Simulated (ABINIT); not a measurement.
An input for ABINIT 10.8.3.22 (patched build) (RbCaH3 (Pm-3m)):

```
acell 3*1.0 Angstrom
rprim 
  4.547000000000 0.000000000000 0.000000000000
  0.000000000000 4.547000000000 0.000000000000
  0.000000000000 0.000000000000 4.547000000000
ntypat 3
znucl 37 20 1
natom 5
typat 1 2 3 3 3
xred 
  0.000000000000 0.000000000000 0.000000000000
  0.500000000000 0.500000000000 0.500000000000
  0.000000000000 0.500000000000 0.500000000000
  0.500000000000 0.000000000000 0.500000000000
  0.500000000000 0.500000000000 0.000000000000
pp_dirpath "pseudos"
pseudos "Rb.upf, Ca.upf, H.upf"
ecut 31
ngkpt 2 2 2
nshiftk 1
shiftk 0 0 0
kptopt 1
chksymbreak 0
istwfk *1
occopt 1
irdwfk 1
optdriver 3
nband 110
ecuteps 2.6
inclvkb 2
awtr 1
symchi 1
gwcalctyp 1
nfreqre 0
nfreqim 8
gwrpacorr 1
indata_prefix "in"
outdata_prefix "out"
tmpdata_prefix "tmp"
```

```sh
abinit run.abi > log
```

Estimate wall time and host memory on 1 MPI rank of Arm Neoverse V2, shared host.

It took 16 s; on shared hardware allow 7.9 s to 31 s. Peak host memory was 0.26 GiB.

[Paths, hosts, dates, memory and timing lines, banners, echoed tables and standing remarks are left out of the program output.]

[Logs are printed without paths, hosts, clocks, repeated set-up lines and the standing remarks that a program may print on its own settings, such as how far it seeks lower states.]

[Runs of the session that timed out or met a known fault of the program may be left out.]

[Hosts, paths, dates, database ids (printed as entryN), source tags and the programs' standing remarks are cut or masked in the printed files.]

[G0W0 gaps are taken among the corrected bands and points alone; a level outside them can change the order at an edge.]

[Where the unnamed code stands beside ABINIT at settings called matched, ABINIT's density can come from a denser mesh and the files from another edition; pairs whose starting gaps differed by over 0.03 eV were left out, so agreement reads better than it is.]
